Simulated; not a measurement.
# The substitutional impurity In_Si in SiO2 (P3_221) at charge 0

Aim: the structure, spin and electronic states of In_Si in SiO2 (P3_221) with charge 0. The model is a cell of 72 host atoms with 1 Si taken out and 1 In put in.

Method: plane-wave PAW DFT, PBEsol; relaxation and single points of a defect supercell.

### 1. Set-up

The cell holds 72 atoms: 23 Si, 48 O and 1 In. Cell: a = 9.896 Å, b = 9.896 Å, c = 10.882 Å, α = 90.0°, β = 90.0°, γ = 120.0°. It derives from SiO2 (space group P3_221). Nearest the centre at fractional (0.265, 0.265, 0.500): In11 at 0.00 Å, O5 at 1.62 Å, O17 at 1.62 Å, O15 at 1.62 Å, O7 at 1.62 Å, Si3 at 3.08 Å, Si46 at 3.08 Å, Si10 at 3.08 Å.

Screening for the image-charge correction: ε∞ = (2.49, 2.49, 2.52), ε0 = (4.62, 4.62, 4.85), computed on the host (DFPT, PBEsol).

The cell's shortest repeat is 9.9 Å.

The total moment is held at 1 μB.

### 2. Relaxing the atoms, PBEsol

Random displacements of about 0.05 Å break the site symmetry at the start, so that the relaxation can reach a distorted minimum if there is one. Forces are taken at one point at (¼, ¼, ¼). The electron count is odd, so at least one spin is unpaired; this run locks the moment at 1 μB.

File q0_M1.relax/input.yaml:

```yaml
crystal:
  lattice:
    - [9.89597334, 0.0, 0.0]
    - [-4.94798667, 8.57016431, 0.0]
    - [0.0, 0.0, 10.88247842]
  atoms:
    - { symbol: Si, position: [0.0, 0.23518716, 0.16666667] }
    - { symbol: Si, position: [0.26481284, 0.26481284, 0.0] }
    - { symbol: Si, position: [0.23518716, 0.0, 0.33333333] }
    - { symbol: O, position: [0.0728039, 0.36653248, 0.27390324] }
    - { symbol: O, position: [0.29372858, 0.4271961, 0.44056991] }
    - { symbol: O, position: [0.13346752, 0.20627142, 0.10723658] }
    - { symbol: O, position: [0.20627142, 0.13346752, 0.39276342] }
    - { symbol: O, position: [0.4271961, 0.29372858, 0.05943009] }
    - { symbol: O, position: [0.36653248, 0.0728039, 0.22609676] }
    - { symbol: Si, position: [0.0, 0.23518716, 0.66666667] }
    - { symbol: In, position: [0.26481284, 0.26481284, 0.5] }
    - { symbol: Si, position: [0.23518716, 0.0, 0.83333333] }
    - { symbol: O, position: [0.0728039, 0.36653248, 0.77390324] }
    - { symbol: O, position: [0.29372858, 0.4271961, 0.94056991] }
    - { symbol: O, position: [0.13346752, 0.20627142, 0.60723658] }
    - { symbol: O, position: [0.20627142, 0.13346752, 0.89276342] }
    - { symbol: O, position: [0.4271961, 0.29372858, 0.55943009] }
    - { symbol: O, position: [0.36653248, 0.0728039, 0.72609676] }
    - { symbol: Si, position: [0.0, 0.73518716, 0.16666667] }
    - { symbol: Si, position: [0.26481284, 0.76481284, 0.0] }
    - { symbol: Si, position: [0.23518716, 0.5, 0.33333333] }
    - { symbol: O, position: [0.0728039, 0.86653248, 0.27390324] }
    - { symbol: O, position: [0.29372858, 0.9271961, 0.44056991] }
    - { symbol: O, position: [0.13346752, 0.70627142, 0.10723658] }
    - { symbol: O, position: [0.20627142, 0.63346752, 0.39276342] }
    - { symbol: O, position: [0.4271961, 0.79372858, 0.05943009] }
    - { symbol: O, position: [0.36653248, 0.5728039, 0.22609676] }
    - { symbol: Si, position: [0.0, 0.73518716, 0.66666667] }
    - { symbol: Si, position: [0.26481284, 0.76481284, 0.5] }
    - { symbol: Si, position: [0.23518716, 0.5, 0.83333333] }
    - { symbol: O, position: [0.0728039, 0.86653248, 0.77390324] }
    - { symbol: O, position: [0.29372858, 0.9271961, 0.94056991] }
    - { symbol: O, position: [0.13346752, 0.70627142, 0.60723658] }
    - { symbol: O, position: [0.20627142, 0.63346752, 0.89276342] }
    - { symbol: O, position: [0.4271961, 0.79372858, 0.55943009] }
    - { symbol: O, position: [0.36653248, 0.5728039, 0.72609676] }
    - { symbol: Si, position: [0.5, 0.23518716, 0.16666667] }
    - { symbol: Si, position: [0.76481284, 0.26481284, 0.0] }
    - { symbol: Si, position: [0.73518716, 0.0, 0.33333333] }
    - { symbol: O, position: [0.5728039, 0.36653248, 0.27390324] }
    - { symbol: O, position: [0.79372858, 0.4271961, 0.44056991] }
    - { symbol: O, position: [0.63346752, 0.20627142, 0.10723658] }
    - { symbol: O, position: [0.70627142, 0.13346752, 0.39276342] }
    - { symbol: O, position: [0.9271961, 0.29372858, 0.05943009] }
    - { symbol: O, position: [0.86653248, 0.0728039, 0.22609676] }
    - { symbol: Si, position: [0.5, 0.23518716, 0.66666667] }
    - { symbol: Si, position: [0.76481284, 0.26481284, 0.5] }
    - { symbol: Si, position: [0.73518716, 0.0, 0.83333333] }
    - { symbol: O, position: [0.5728039, 0.36653248, 0.77390324] }
    - { symbol: O, position: [0.79372858, 0.4271961, 0.94056991] }
    - { symbol: O, position: [0.63346752, 0.20627142, 0.60723658] }
    - { symbol: O, position: [0.70627142, 0.13346752, 0.89276342] }
    - { symbol: O, position: [0.9271961, 0.29372858, 0.55943009] }
    - { symbol: O, position: [0.86653248, 0.0728039, 0.72609676] }
    - { symbol: Si, position: [0.5, 0.73518716, 0.16666667] }
    - { symbol: Si, position: [0.76481284, 0.76481284, 0.0] }
    - { symbol: Si, position: [0.73518716, 0.5, 0.33333333] }
    - { symbol: O, position: [0.5728039, 0.86653248, 0.27390324] }
    - { symbol: O, position: [0.79372858, 0.9271961, 0.44056991] }
    - { symbol: O, position: [0.63346752, 0.70627142, 0.10723658] }
    - { symbol: O, position: [0.70627142, 0.63346752, 0.39276342] }
    - { symbol: O, position: [0.9271961, 0.79372858, 0.05943009] }
    - { symbol: O, position: [0.86653248, 0.5728039, 0.22609676] }
    - { symbol: Si, position: [0.5, 0.73518716, 0.66666667] }
    - { symbol: Si, position: [0.76481284, 0.76481284, 0.5] }
    - { symbol: Si, position: [0.73518716, 0.5, 0.83333333] }
    - { symbol: O, position: [0.5728039, 0.86653248, 0.77390324] }
    - { symbol: O, position: [0.79372858, 0.9271961, 0.94056991] }
    - { symbol: O, position: [0.63346752, 0.70627142, 0.60723658] }
    - { symbol: O, position: [0.70627142, 0.63346752, 0.89276342] }
    - { symbol: O, position: [0.9271961, 0.79372858, 0.55943009] }
    - { symbol: O, position: [0.86653248, 0.5728039, 0.72609676] }
  host:
    repeats: [2, 2, 2]
    atoms:
      - { symbol: Si, position: [0.0, 0.47037431, 0.33333333] }
      - { symbol: Si, position: [0.52962569, 0.52962569, 0.0] }
      # ... 7 more atoms of the perfect host
basis:
  ecutwfc: 420
  xc_grid: 2
hamiltonian:
  xc: pbesol
kpoints:
  mp_grid: { grid: [1, 1, 1], shift: [0.25, 0.25, 0.25] }
magnetization:
  spin_polarized: true
  initial_magnetization: 1
  spin_locking: { lock_magnetization: hard }
scf:
  occupations: { method: fixed }
  max_iter: 60
output:
  forces: true
  charged_corrections:
    epsilon: [2.49, 2.49, 2.52]
    static_epsilon: [4.62, 4.62, 4.85]
    defect_position: [0.265601, 0.265601, 0.5]
relax:
  f_tol: 0.02
  max_steps: 80
  random_displacement: { amplitude: 0.05, seed: 1200 }
checkpoint:
  write: "../q0_M1.relax.run"
  compress: false
  write_wavefunctions: true
  write_every: 100000
```

Started as:

```console
$ dft run input.yaml --threads 8 --pin off --max-ram 22609MiB --backend cpu --events-out ev --progress --plain --runs-dir out
```

Numbers of over 12 decimals in the logs are rounded to 6 here.

What it wrote:

```text
[... repeated set-up lines and file paths are left out, and long positions are rounded to six places ...]
Engine: dft, aarch64-unknown-linux-gnu
Pseudopotentials: kind: paw
Pseudopotential: Si, paw, valence charge 4, recommended cutoff 420 eV (normal), Si.paw
Pseudopotential: O, paw, valence charge 6, recommended cutoff 420 eV (normal), O.paw
Pseudopotential: In, paw, valence charge 13, recommended cutoff 420 eV (normal), In.paw
Functional definition: PBEsol
  exchange = pbesol_x
  correlation = pbesol_c
Crystal: 72 atoms, lattice volume = 922.944 Å³
Basis set: ecut = 420 eV, 18049 PW (Γ), exchange–correlation on 144×144×150 points (8 copies of the dense FFT grid, shifted against one another)
Bands: 269, of which v1, the nominal top of the filled ones, is band 197 counted from 1 (196 counted from 0)
Symmetry: 1 space group operations
k-points: 1
Non-local potential: Si, projectors of the file, l = 0: 2, l = 1: 2, l = 2: 2
Non-local potential: O, projectors of the file, l = 0: 2, l = 1: 2, l = 2: 1
Non-local potential: In, projectors of the file, l = 0: 2, l = 1: 2, l = 2: 2, l = 3: 2
PAW form: soft (Blöchl's): semilocal exchange-correlation on the pseudo side does not see the compensation charge
PAW frozen core: Si, regenerated for the run's functional, and the local potential with it (the file was generated under x = pbe(κ = 0.804, μ = 0.219515), c = pbe(β = 0.066725))
PAW frozen core: O, regenerated for the run's functional, and the local potential with it (the file was generated under x = pbe(κ = 0.804, μ = 0.219515), c = pbe(β = 0.066725))
PAW frozen core: In, regenerated for the run's functional, and the local potential with it (the file was generated under x = pbe(κ = 0.804, μ = 0.219515), c = pbe(β = 0.066725))
PAW one-centre angular grid: Si, 110 points (default); XC on 64 Gauss nodes
PAW one-centre angular grid: O, 110 points (default); XC on 64 Gauss nodes
PAW one-centre angular grid: In, 590 points (default); XC on 64 Gauss nodes
Initial density: superposition of atomic densities (chi_scale 0.1, normalization cell, long waves kept (reshape's long-wave potential 0.40 eV rms))
Starting moments: Σ|m| = 1 μB on 72 of 72 sites
Initial wavefunctions: pseudopotential atomic-orbital guess
Functional: x = pbesol(κ = 0.804, μ = 0.123457), c = pbesol(β = 0.046)
SCF iter   1: F=—  HF=-46841.458771 eV  |F-HF|=—  |Δ(HF+E_count)|=         —  Δρ=6.17e-2 (↑6.16e-2 ↓6.17e-2)  dr2=1.39e2  dr2_m=2.37e-1  M=1.000 μB ∫|m|=1.034 μB  β_m=0.30  ethr=3.10e-3  ⟨swp⟩=4.0  Hψ=1940  notcnv=0  defer=136
preconditioner: auto → Resta (q_TF=auto, 2.366 Å⁻¹)  ε∞=2.8  [insulator: Δε(μ)=0.107 eV  Ē_g=18.036 eV  n_scr=212 (ndim 8)  ℏωp=24.2 eV  f_vac=0.006  ε∞_Penn≈2.8]
spin=Collinear: Resta preconditioning applied to the charge; magnetization (m = ρ↑ − ρ↓) channel mixes plain (no charge-response kernel on spin).
SCF iter   2: F=—  HF=-46808.304059 eV  |F-HF|=—  |Δ(HF+E_count)|=    3.32e1  Δρ=2.99e-2 (↑2.93e-2 ↓2.99e-2)  dr2=3.42e1  dr2_m=1.08e-1  M=1.000 μB ∫|m|=1.061 μB  β_m=0.42  ethr=3.10e-3  ⟨swp⟩=3.0  Hψ=963  notcnv=0  defer=141
SCF iter   3: F=—  HF=-46801.446741 eV  |F-HF|=—  |Δ(HF+E_count)|=    6.86e0  Δρ=1.88e-2 (↑1.37e-2 ↓1.88e-2)  dr2=5.37e0  dr2_m=2.93e-1  M=1.000 μB ∫|m|=1.143 μB  β_m=0.46  ethr=3.10e-3  ⟨swp⟩=3.0  Hψ=923  notcnv=0  defer=140
SCF iter   4: F=—  HF=-46800.667534 eV  |F-HF|=—  |Δ(HF+E_count)|=   7.79e-1  Δρ=8.83e-3 (↑7.87e-3 ↓8.83e-3)  dr2=1.25e0  dr2_m=9.85e-2  M=1.000 μB ∫|m|=1.117 μB  β_m=0.60  ethr=1.37e-3  ⟨swp⟩=2.5  Hψ=804  notcnv=0  defer=140
SCF iter   5: F=—  HF=-46800.728048 eV  |F-HF|=—  |Δ(HF+E_count)|=   6.05e-2  Δρ=4.09e-3 (↑2.19e-3 ↓4.09e-3)  dr2=3.21e-1  dr2_m=1.81e-2  M=1.000 μB ∫|m|=1.081 μB  β_m=0.57  ethr=3.17e-4  ⟨swp⟩=2.5  Hψ=947  notcnv=0  defer=141
SCF iter   6: F=—  HF=-46800.735500 eV  |F-HF|=—  |Δ(HF+E_count)|=   7.45e-3  Δρ=3.02e-3 (↑1.15e-3 ↓3.02e-3)  dr2=1.44e-1  dr2_m=1.17e-2  M=1.000 μB ∫|m|=1.075 μB  β_m=0.49  ethr=8.17e-5  ⟨swp⟩=3.0  Hψ=807  notcnv=0  defer=141
SCF iter   7: F=—  HF=-46800.729874 eV  |F-HF|=—  |Δ(HF+E_count)|=   5.63e-3  Δρ=8.76e-4 (↑5.67e-4 ↓8.76e-4)  dr2=1.64e-2  dr2_m=6.77e-4  M=1.000 μB ∫|m|=1.072 μB  β_m=0.51  ethr=3.65e-5  ⟨swp⟩=2.5  Hψ=803  notcnv=0  defer=141
SCF iter   8: F=—  HF=-46800.734748 eV  |F-HF|=—  |Δ(HF+E_count)|=   4.87e-3  Δρ=4.02e-4 (↑2.98e-4 ↓4.02e-4)  dr2=3.84e-3  dr2_m=1.36e-4  M=1.000 μB ∫|m|=1.071 μB  β_m=0.57  ethr=4.18e-6  ⟨swp⟩=2.0  Hψ=802  notcnv=0  defer=141
SCF iter   9: F=—  HF=-46800.737983 eV  |F-HF|=—  |Δ(HF+E_count)|=   3.24e-3  Δρ=1.34e-4 (↑1.09e-4 ↓1.34e-4)  dr2=5.35e-4  dr2_m=7.82e-6  M=1.000 μB ∫|m|=1.071 μB  β_m=0.58  ethr=9.77e-7  ⟨swp⟩=2.0  Hψ=835  notcnv=0  defer=141
SCF iter  10: F=—  HF=-46800.738879 eV  |F-HF|=—  |Δ(HF+E_count)|=   8.96e-4  Δρ=5.39e-5 (↑4.04e-5 ↓5.39e-5)  dr2=7.08e-5  dr2_m=1.95e-6  M=1.000 μB ∫|m|=1.070 μB  β_m=0.59  ethr=1.36e-7  ⟨swp⟩=2.0  Hψ=753  notcnv=0  defer=141
SCF iter  11: F=—  HF=-46800.738978 eV  |F-HF|=—  |Δ(HF+E_count)|=   9.90e-5  Δρ=3.21e-5 (↑1.86e-5 ↓3.21e-5)  dr2=1.78e-5  dr2_m=1.11e-6  M=1.000 μB ∫|m|=1.070 μB  β_m=0.60  ethr=1.80e-8  ⟨swp⟩=2.0  Hψ=794  notcnv=0  defer=141
SCF iter  12: F=—  HF=-46800.738997 eV  |F-HF|=—  |Δ(HF+E_count)|=   1.97e-5  Δρ=1.18e-5 (↑9.57e-6 ↓1.18e-5)  dr2=3.05e-6  dr2_m=1.17e-7  M=1.000 μB ∫|m|=1.070 μB  β_m=0.61  ethr=2.54e-9  ⟨swp⟩=4.0  Hψ=1528  notcnv=0
SCF iter  13: F=-46800.739003 eV  HF=-46800.739002 eV  |F-HF|=7.92e-7  |Δ(HF+E_count)|=   4.79e-6  Δρ=3.72e-6 (↑3.72e-6 ↓3.51e-6)  dr2=3.40e-7  dr2_m=9.62e-9  M=1.000 μB ∫|m|=1.070 μB  ethr=7.76e-10  ⟨swp⟩=3.0  Hψ=1184  notcnv=0
SCF 1 converged in 13 iterations: F = -46800.739003 eV  dr2 = 3.40e-7
  greatest PAW one-centre occupation: 0.995 electrons in one spin orbital (limit 2), on the In atom at site 10 (counted from 0), in its partial waves of l = 2
relax step   1: F+E_penalty+E_count = -46800.73900306 eV  Δ(F+E_penalty+E_count) = +0.000e0 eV  max|allowed force component| = 2.222e1 eV/Å  Δτ_max = 0.0000 Å  (13 SCF iters, dr2 threshold 1.00e-5 eV, accepted)
[... the SCF cycles and remarks between the steps are left out from here to the last step ...]
relax step   2: F+E_penalty+E_count = -46810.59545382 eV  Δ(F+E_penalty+E_count) = -9.856e0 eV  max|allowed force component| = 6.758e0 eV/Å  Δτ_max = 0.1921 Å  (12 SCF iters, dr2 threshold 1.00e-4 eV, accepted)
relax step   3: F+E_penalty+E_count = -46814.07853265 eV  Δ(F+E_penalty+E_count) = -3.483e0 eV  max|allowed force component| = 2.166e0 eV/Å  Δτ_max = 0.1823 Å  (17 SCF iters, dr2 threshold 1.00e-4 eV, accepted)
[...]
SCF iter   7: F=—  HF=-46815.137195 eV  |F-HF|=—  |Δ(HF+E_count)|=   4.97e-4  Δρ=1.88e-4 (↑6.39e-5 ↓1.88e-4)  dr2=4.58e-4  dr2_m=5.87e-5  M=1.000 μB ∫|m|=1.101 μB  β_m=0.25  ethr=8.20e-6  ⟨swp⟩=1.0  Hψ=404  notcnv=0  defer=134
SCF iter   8: F=—  HF=-46815.137202 eV  |F-HF|=—  |Δ(HF+E_count)|=   6.44e-6  Δρ=4.01e-4 (↑3.29e-5 ↓4.01e-4)  dr2=1.96e-3  dr2_m=3.50e-4  M=1.000 μB ∫|m|=1.101 μB  β_m=0.25  ethr=1.17e-7  ⟨swp⟩=1.0  Hψ=404  notcnv=0  defer=134
SCF iter   9: F=—  HF=-46815.137191 eV  |F-HF|=—  |Δ(HF+E_count)|=   1.11e-5  Δρ=9.33e-5 (↑1.59e-5 ↓9.33e-5)  dr2=9.71e-5  dr2_m=2.02e-5  M=1.000 μB ∫|m|=1.101 μB  β_m=0.35  ethr=1.17e-7  ⟨swp⟩=1.0  Hψ=404  notcnv=0  defer=134
SCF iter  10: F=—  HF=-46815.136033 eV  |F-HF|=—  |Δ(HF+E_count)|=   1.16e-3  Δρ=9.69e-5 (↑5.07e-6 ↓9.69e-5)  dr2=1.14e-4  dr2_m=2.08e-5  M=1.000 μB ∫|m|=1.101 μB  β_m=0.51  ethr=2.47e-8  ⟨swp⟩=1.0  Hψ=538  notcnv=0  defer=134
SCF iter  11: F=—  HF=-46815.136032 eV  |F-HF|=—  |Δ(HF+E_count)|=   5.71e-7  Δρ=2.34e-5 (↑2.95e-6 ↓2.34e-5)  dr2=7.44e-6  dr2_m=1.15e-6  M=1.000 μB ∫|m|=1.101 μB  β_m=0.62  ethr=2.47e-8  ⟨swp⟩=1.0  Hψ=404  notcnv=0  defer=134
SCF iter  12: F=—  HF=-46815.136033 eV  |F-HF|=—  |Δ(HF+E_count)|=   6.78e-7  Δρ=6.49e-5 (↑2.23e-6 ↓6.49e-5)  dr2=6.00e-5  dr2_m=8.70e-6  M=1.000 μB ∫|m|=1.101 μB  β_m=0.62  ethr=1.89e-9  ⟨swp⟩=1.0  Hψ=404  notcnv=0  defer=134
SCF iter  13: F=—  HF=-46815.136032 eV  |F-HF|=—  |Δ(HF+E_count)|=   6.69e-7  Δρ=4.04e-6 (↑1.13e-6 ↓4.04e-6)  dr2=2.48e-7  dr2_m=3.17e-8  M=1.000 μB ∫|m|=1.101 μB  β_m=0.57  ethr=1.89e-9  ⟨swp⟩=1.0  Hψ=404  notcnv=0  defer=134
iter 14 did not close the SCF: its close was put off for a magnetic moment that had not settled (scf_convergence_deferred on its scf_iter line)
SCF iter  14: F=-46815.136032 eV  HF=-46815.136032 eV  |F-HF|=1.42e-8  |Δ(HF+E_count)|=   1.08e-8  Δρ=1.36e-6 (↑3.40e-7 ↓1.36e-6)  dr2=2.06e-8  dr2_m=4.44e-9  M=1.000 μB ∫|m|=1.101 μB  β_m=0.63  ethr=2.54e-11  ⟨swp⟩=3.0  Hψ=1284  notcnv=0
iter 15 did not close the SCF: its close was put off for a magnetic moment that had not settled (scf_convergence_deferred on its scf_iter line)
SCF iter  15: F=-46815.136032 eV  HF=-46815.136032 eV  |F-HF|=6.21e-8  |Δ(HF+E_count)|=   2.18e-9  Δρ=2.44e-6 (↑1.59e-7 ↓2.44e-6)  dr2=7.47e-8  dr2_m=1.26e-8  M=1.000 μB ∫|m|=1.101 μB  β_m=0.58  ethr=5.23e-12  ⟨swp⟩=1.0  Hψ=1250  notcnv=0  recentre
iter 16 did not close the SCF: its close was put off for a magnetic moment that had not settled (scf_convergence_deferred on its scf_iter line)
SCF iter  16: F=-46815.136032 eV  HF=-46815.136032 eV  |F-HF|=5.14e-9  |Δ(HF+E_count)|=  7.57e-10  Δρ=6.58e-7 (↑9.60e-8 ↓6.58e-7)  dr2=6.16e-9  dr2_m=8.96e-10  M=1.000 μB ∫|m|=1.101 μB  β_m=0.44  ethr=5.23e-12  ⟨swp⟩=1.0  Hψ=950  notcnv=0
iter 17 did not close the SCF: its close was put off for a magnetic moment that had not settled (scf_convergence_deferred on its scf_iter line)
SCF iter  17: F=-46815.136032 eV  HF=-46815.136032 eV  |F-HF|=3.19e-9  |Δ(HF+E_count)|=  7.28e-11  Δρ=5.18e-7 (↑4.70e-8 ↓5.18e-7)  dr2=3.76e-9  dr2_m=5.14e-10  M=1.000 μB ∫|m|=1.101 μB  β_m=0.30  ethr=1.57e-12  ⟨swp⟩=1.0  Hψ=1101  notcnv=0
SCF iter  18: F=-46815.136032 eV  HF=-46815.136032 eV  |F-HF|=9.46e-11  |Δ(HF+E_count)|=  1.09e-10  Δρ=1.06e-7 (↑2.61e-8 ↓1.06e-7)  dr2=1.50e-10  dr2_m=2.03e-11  M=1.000 μB ∫|m|=1.101 μB  ethr=1.00e-12  ⟨swp⟩=1.0  Hψ=950  notcnv=0
SCF 8 converged in 18 iterations: F = -46815.136032 eV  dr2 = 1.50e-10
relax step   8: F+E_penalty+E_count = -46815.13603216 eV  Δ(F+E_penalty+E_count) = -5.229e-4 eV  max|allowed force component| = 1.564e-2 eV/Å  Δτ_max = 0.0080 Å  (18 SCF iters, accepted)
NSCF: frozen V_eff on 1 k-points
the band table was solved once a step of the walk had ended and its energy, with any forces and stress, was formed, with the checks that follow a solve (2865 applications of the Hamiltonian). They found nothing against the state; [...]
SCF converged after 18 iterations
Stability checked in part: among states of this total moment the steps that led to this state did not find it unstable. No probe was made; neither looks for a lower state of another moment (fixed_total_moment; see scf.lower_state_search)
Magnetization: 1.0000 μB (197.0000 up, 196.0000 down)
Absolute magnetization: 1.1012 μB (∫|ρ↑−ρ↓|, with the PAW one-centre terms)
Spin contamination: 0.0012 ħ² per cell (⟨S²⟩ above its minimum at these occupations)
Per-site moments (μB) at R_I (Å): [(-4.4806869359242544e-5, 0.667862), (-0.00012794, 0.669039), (-0.000724395, 0.662327), [... 69 left out ...]
Free energy (F): -46815.136032 eV
Harris-Foulkes:  -46815.136032 eV  (|F-HF|=9.46e-11)
Internal energy: -46815.136032 eV  (E = F + TS)
E sigma→0 (E₀):  -46815.136032 eV
Fermi energy:    2.619890 (↑ 2.474938, ↓ 2.619890) eV
--- Per-component energies (eV) ---
  E_band       = -1716.686390
  E_kinetic    = 9808.932772
  E_local      = -24781.044732  (includes V_loc(G=0)·N_el)
  E_nonlocal   = 3252.999808
  E_hartree    = 8918.415409
  E_xc         = -4990.428469
  E_vxc        = -5694.061029  (∫ρ·V_xc dr)
  E_paw        = -22928.067163  (= ΣΔE_a)
  E_vpaw       = -2140.467879  (= ΣTr[D̂ρ^β])
  E_aug_tail   = 0.123828  (compensation charges beyond the density's cutoff)
  E_ewald      = -16098.723103
  E_core_change = 2.655617  (= ΣΔE_core)
  E_smearing   = -0.000000  (= −TS)
  E_closure    = -0.000000  (closes the sum)
  Σ components = -46815.136032   (vs F -46815.136032, Δ=0.00e0)
--- Forces (eV/Å), atoms counted from 1 ---
  atom   1  Si     0.00235797     0.00102409    -0.00218661
  atom   2  Si    -0.00031377    -0.00010230    -0.00067250
  atom   3  Si     0.00464852    -0.00803430     0.00367800
  atom   4  O     -0.00216597     0.00000000     0.00220864
  atom   5  O     -0.00196121    -0.00536748    -0.00019066
  [... 1 atom left out ...]
  atom   7  O      0.00178140    -0.00221043    -0.00441350
  [... 2 atoms left out ...]
  atom  10  Si     0.00241403    -0.00036580    -0.00655017
  atom  11  In     0.01057197     0.01049520     0.00198504
  [... 3 atoms left out ...]
  atom  15  O     -0.01387112    -0.00071778     0.00505352
  [... 1 atom left out ...]
  atom  17  O     -0.00396062    -0.00528931     0.00446745
  [... 3 atoms left out ...]
  atom  21  Si     0.00880946     0.00556956     0.01012566
  [... 24 atoms left out ...]
  atom  46  Si    -0.01333742     0.00991653    -0.00758273
  [... 26 atoms left out ...]
  max |Σ_I F_I| component: 3.07e-6 eV/Å
--- Band table (eV) ---
  k-point 0 ↑: bands = ["-16.6619", "-16.5317", "-16.4865", "-16.4353", [... 261 left out ...] "14.0729", "14.0847", "14.1755", "14.2271"]
  k-point 0 ↓: bands = ["-16.6512", "-16.5164", "-16.4748", "-16.4255", [... 261 left out ...] "14.0803", "14.0949", "14.1814", "14.2350"]
--- Relaxed structure (8 steps of the walk, 8 accepted, 0 SCFs on fresh bases) ---
  F+E_penalty+E_count = -46815.13603216 eV   max|allowed force component| = 1.564e-2 eV/Å
  atoms:
    - { symbol: Si, position: [0.005900, 0.238515, 0.170401] }
    - { symbol: Si, position: [0.272340, 0.272368, -0.000473] }
    - { symbol: Si, position: [0.225120, -0.002723, 0.322639] }
    - { symbol: O, position: [0.073923, 0.370546, 0.278208] }
    - { symbol: O, position: [0.315301, 0.488560, 0.442173] }
    [... 1 atom left out ...]
    - { symbol: O, position: [0.186359, 0.131225, 0.360014] }
    [... 2 atoms left out ...]
    - { symbol: Si, position: [-0.002688, 0.225252, 0.677205] }
    - { symbol: In, position: [0.281740, 0.282557, 0.499596] }
    [... 3 atoms left out ...]
    - { symbol: O, position: [0.133059, 0.188285, 0.641074] }
    [... 1 atom left out ...]
    - { symbol: O, position: [0.487483, 0.312640, 0.555680] }
    [... 3 atoms left out ...]
    - { symbol: Si, position: [0.232515, 0.521630, 0.328302] }
    [... 24 atoms left out ...]
    - { symbol: Si, position: [0.521724, 0.231793, 0.670392] }
    [... 26 atoms left out ...]
```

Run time: 3.1 min. Hardware: 8 threads of Arm Neoverse V2, shared host; peak memory 2.8 GiB; 23 min of CPU time.

[end of part 1 of 2]

[Logs are printed without paths, hosts, clocks, repeated set-up lines and the standing remarks that a program may print on its own settings, such as how far it seeks lower states.]

[Hosts, paths, dates, database ids (printed as entryN), source tags and the programs' standing remarks are cut or masked in the printed files.]

[A defect's name tells the site on which it was built; relaxed atoms can leave that site.]

[For some hosts the program warned that the k-mesh of the response run may be too coarse for force constants and the static dielectric constant; such warnings are not shown here.]
